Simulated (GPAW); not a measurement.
# Cost against accuracy in the optics of InTe

How far do the settings move the optical read-outs of InTe?

Method: DFT, PBE, plane-wave PAW (GPAW data sets), scalar-relativistic, RPA, optical limit, in GPAW 26.7.0.

Most raw output is cut from this account.

### 1. Set-up

It takes space group Pm-3m (No. 221, cubic). The conventional cell has a = 3.610 Å, b = 3.610 Å, c = 3.610 Å, α = 90.00°, β = 90.00°, γ = 90.00°. Te has 8 In at 3.13 Å nearest. Nearest to In lie 8 Te at 3.13 Å. Farther neighbours and most contacts between anions are not listed.

Structure file:

```cif
data_structure
_symmetry_space_group_name_H-M 'P 1'
_symmetry_Int_Tables_number 1
_cell_length_a 3.6100
_cell_length_b 3.6100
_cell_length_c 3.6100
_cell_angle_alpha 90.000
_cell_angle_beta 90.000
_cell_angle_gamma 90.000
_cell_volume 47.05
loop_
_atom_site_label
_atom_site_type_symbol
_atom_site_fract_x
_atom_site_fract_y
_atom_site_fract_z
_atom_site_occupancy
Te1 Te 0.50000 0.50000 0.50000 1
In2 In 0.00000 0.00000 0.00000 1
```

### 2. Bands for the response

At the fixed density, many empty bands are solved on the mesh of the response, since the spectrum sums over them.

This step: DFT, PBE, plane-wave PAW (GPAW data sets), scalar-relativistic, bands at fixed density (GPAW 26.7.0).

File nscf.py:

```python
from ase.dft.bandgap import bandgap
from gpaw import GPAW, FermiDirac

calc = GPAW('gs.gpw').fixed_density(kpts={'size': (12, 12, 12), 'gamma': True}, nbands=30, convergence={'bands': 24},
                                    occupations=FermiDirac(0.05), txt='nscf.txt')
print('gap (eV)', bandgap(calc, output=None)[0])
print('direct gap (eV)', bandgap(calc, direct=True, output=None)[0])
calc.write('full.gpw', mode='all')
```

Run with:

```
$ OMP_NUM_THREADS=1 python nscf.py
```

The job ended after 44 s (1 thread of Arm Neoverse V1, shared host; peak memory 0.19 GiB).

### 3. Dielectric function, RPA

Transitions between filled and empty bands, summed over the zone, give the optical response, so mesh, band count and broadening shape it.

The induced potential is part of this response.

This step: DFT, PBE, plane-wave PAW (GPAW data sets), scalar-relativistic, RPA, optical limit (GPAW 26.7.0).

File df.py:

```python
from gpaw.response.df import DielectricFunction

df = DielectricFunction('full.gpw', frequencies={'type': 'nonlinear', 'domega0': 0.03, 'omega2': 8},
                        ecut=50,
                        eta=0.2,
                        nbands=24,
                        rate=0.03,
                        txt='df.txt')
for direction in ['x']:
    df.get_dielectric_function(xc='RPA', direction=direction, filename=f'df_{direction}.csv')
```

Run with:

```
$ OMP_NUM_THREADS=1 python df.py
```

Run time: 11 s. Hardware: 1 thread; peak memory 0.24 GiB.

Sum at mesh points, not converged in k. The Im ε, E ∥ x by photon energy; read off at these points:

photon energy (eV), Im ε, E ∥ x and a bar:
```
     0.50         56 ##############################
     1.00         14 #######
     1.50         18 ##########
     2.00         26 #############
     2.50         17 #########
     2.86         20 ##########
     3.00         19 ##########
     3.50         14 #######
     4.00         11 ######
     4.50         10 #####
     5.00          7 ###
     5.50          6 ###
     6.00          4 ##
     6.50          4 ##
     7.00          3 #
     7.50          2 #
     8.00          2 #
     8.50          2 #
     9.00          1 
     9.50          1 
    10.00          1 
    10.50          1 
    11.00          1 
    11.50          0 
    12.00          1 
    12.50          1 
    13.00          1 
    13.50          0 
    14.00          1 
    14.50          0
```

The most distinct maxima of the Im ε, E ∥ x lie at 2.06 and 2.86 eV, the highest at 2.06 eV. 

### 4. Broadening, 0.5 eV

The broadening is typed; it stands in for lifetimes and for the finite mesh, and it sets peak heights.

df.py, as its differences from that of step 3:

```diff
@@ -4,3 +4,3 @@
                         ecut=50,
-                        eta=0.2,
+                        eta=0.5,
                         nbands=24,
```

Run with:

```
$ OMP_NUM_THREADS=1 python df.py
```

It took 11 s on 1 thread; peak memory 0.24 GiB.

The runs together. Table of Im ε by photon energy; read off at these points:

| photon energy (eV) | base run | broadening, 0.5 eV |
| --- | --- | --- |
| 0.50 | 56.4 | 55.5 |
| 1.00 | 14.3 | 14.9 |
| 1.50 | 18.4 | 16.0 |
| 2.00 | 25.6 | 18.9 |
| 2.50 | 17.2 | 16.9 |
| 2.86 | 20.0 | 16.3 |
| 3.00 | 18.8 | 15.9 |
| 3.50 | 14.0 | 13.4 |
| 4.00 | 11.4 | 11.1 |
| 4.50 | 10.3 | 9.19 |
| 5.00 | 6.76 | 7.13 |
| 5.50 | 5.99 | 5.89 |
| 6.00 | 4.21 | 4.65 |
| 6.50 | 3.82 | 3.88 |
| 7.00 | 3.17 | 3.26 |
| 7.50 | 2.42 | 2.61 |
| 8.00 | 1.97 | 2.11 |
| 8.50 | 1.52 | 1.67 |
| 9.00 | 1.15 | 1.41 |
| 9.50 | 1.12 | 1.28 |
| 10.00 | 1.18 | 1.17 |
| 10.50 | 0.912 | 0.962 |
| 11.00 | 0.574 | 0.747 |
| 11.50 | 0.497 | 0.653 |
| 12.00 | 0.583 | 0.662 |
| 12.50 | 0.701 | 0.686 |
| 13.00 | 0.557 | 0.621 |
| 13.50 | 0.486 | 0.557 |
| 14.00 | 0.522 | 0.544 |
| 14.50 | 0.491 | 0.517 |

### 5. Carrier damping, 0.4 eV

The Drude term's damping is changed.

df.py, as its differences from that of step 4:

```diff
@@ -4,5 +4,5 @@
                         ecut=50,
-                        eta=0.5,
+                        eta=0.2,
                         nbands=24,
-                        rate=0.03,
+                        rate=0.4,
                         txt='df.txt')
```

Run with:

```
$ OMP_NUM_THREADS=1 python df.py
```

The job ended after 11 s (1 thread; peak memory 0.24 GiB).

The runs together. Table of Im ε by photon energy; read off at these points:

| photon energy (eV) | base run | carrier damping, 0.4 eV |
| --- | --- | --- |
| 0.50 | 56.4 | - |
| 1.00 | 14.3 | - |
| 1.50 | 18.4 | 38.6 |
| 2.00 | 25.6 | 34.7 |
| 2.50 | 17.2 | 21.9 |
| 2.86 | 20.0 | 23.2 |
| 3.00 | 18.8 | 21.6 |
| 3.50 | 14.0 | 15.8 |
| 4.00 | 11.4 | 12.6 |
| 4.50 | 10.3 | 11.1 |
| 5.00 | 6.76 | 7.38 |
| 5.50 | 5.99 | 6.46 |
| 6.00 | 4.21 | 4.57 |
| 6.50 | 3.82 | 4.11 |
| 7.00 | 3.17 | 3.39 |
| 7.50 | 2.42 | 2.61 |
| 8.00 | 1.97 | 2.12 |
| 8.50 | 1.52 | 1.65 |
| 9.00 | 1.15 | 1.26 |
| 9.50 | 1.12 | 1.21 |
| 10.00 | 1.18 | 1.26 |
| 10.50 | 0.912 | 0.980 |
| 11.00 | 0.574 | 0.633 |
| 11.50 | 0.497 | 0.549 |
| 12.00 | 0.583 | 0.629 |
| 12.50 | 0.701 | 0.742 |
| 13.00 | 0.557 | 0.593 |
| 13.50 | 0.486 | 0.518 |
| 14.00 | 0.522 | 0.551 |
| 14.50 | 0.491 | 0.516 |

The most distinct maxima of the Im ε (base run) lie at 2.06 and 2.86 eV, the highest at 2.06 eV. 

### 6. Coarser mesh, 8×8×8

A change of the response mesh tests the sum over the zone.

This step: DFT, PBE, plane-wave PAW (GPAW data sets), scalar-relativistic, bands at fixed density (GPAW 26.7.0).

nscf.py, as its differences from that of step 2:

```diff
@@ -3,3 +3,3 @@
 
-calc = GPAW('gs.gpw').fixed_density(kpts={'size': (12, 12, 12), 'gamma': True}, nbands=30, convergence={'bands': 24},
+calc = GPAW('gs.gpw').fixed_density(kpts={'size': (8, 8, 8), 'gamma': True}, nbands=30, convergence={'bands': 24},
                                     occupations=FermiDirac(0.05), txt='nscf.txt')
```

Run with:

```
$ OMP_NUM_THREADS=1 python nscf.py
```

The job ended after 20 s (1 thread; peak memory 0.16 GiB).

### 7. Dielectric function on the coarser mesh, 8×8×8

The spectrum is a sum over the zone, so the mesh is the first thing to converge.

This step: DFT, PBE, plane-wave PAW (GPAW data sets), scalar-relativistic, RPA, optical limit (GPAW 26.7.0).

df.py, as its differences from that of step 5:

```diff
@@ -6,3 +6,3 @@
                         nbands=24,
-                        rate=0.4,
+                        rate=0.03,
                         txt='df.txt')
```

Run with:

```
$ OMP_NUM_THREADS=1 python df.py
```

The job ended after 6.1 s (1 thread; peak memory 0.23 GiB).

The sum runs over mesh points 0.22 Å⁻¹ apart with no interpolation, so peaks are partly noise of the mesh, and the Drude plasma energy, a sum over the Fermi surface, isn't converged.

The runs together. Im ε against photon energy; read off at these points:

```csv
photon energy (eV),base run,"dielectric function on the coarser mesh, 8×8×8"
0.50,56.4,37.0
1.00,14.3,14.0
1.50,18.4,21.7
2.00,25.6,37.0
2.10,25.4,39.6
2.50,17.2,14.5
2.86,20.0,15.6
3.00,18.8,20.2
3.26,17.0,21.9
3.50,14.0,16.9
4.00,11.4,10.4
4.50,10.3,7.04
5.00,6.76,7.02
5.50,5.99,6.72
6.00,4.21,5.04
6.50,3.82,3.09
7.00,3.17,2.14
7.50,2.42,2.14
8.00,1.97,2.89
8.50,1.52,1.91
9.00,1.15,1.47
9.50,1.12,1.30
10.00,1.18,0.660
10.50,0.912,0.569
11.00,0.574,0.576
11.50,0.497,0.647
12.00,0.583,0.581
12.50,0.701,0.640
13.00,0.557,0.504
13.50,0.486,0.565
14.00,0.522,0.624
14.50,0.491,0.528
```

### 8. Outcome

In words: The carriers' damping of 0.03 eV is typed, not computed; it shapes the response at the lowest energies. Spin-orbit coupling is left out although heavy atoms are present. GPAW's carrier term has the form −ωp²/(ω + i·rate)², which damps like twice the rate and fails at low energy, so the curves leave the lowest energies out. In the base run the sum runs over mesh points 0.15 Å⁻¹ apart with no interpolation, so peaks are partly noise of the mesh, and the Drude plasma energy, a sum over the Fermi surface, isn't converged.

[Machine, clock and banner lines and Python warnings are left out of the logs.]

[Logs are printed without paths, hosts, clocks, repeated set-up lines and the standing remarks that a program may print on its own settings, such as how far it seeks lower states.]

[Hosts, paths, dates, database ids (printed as entryN), source tags and the programs' standing remarks are cut or masked in the printed files.]
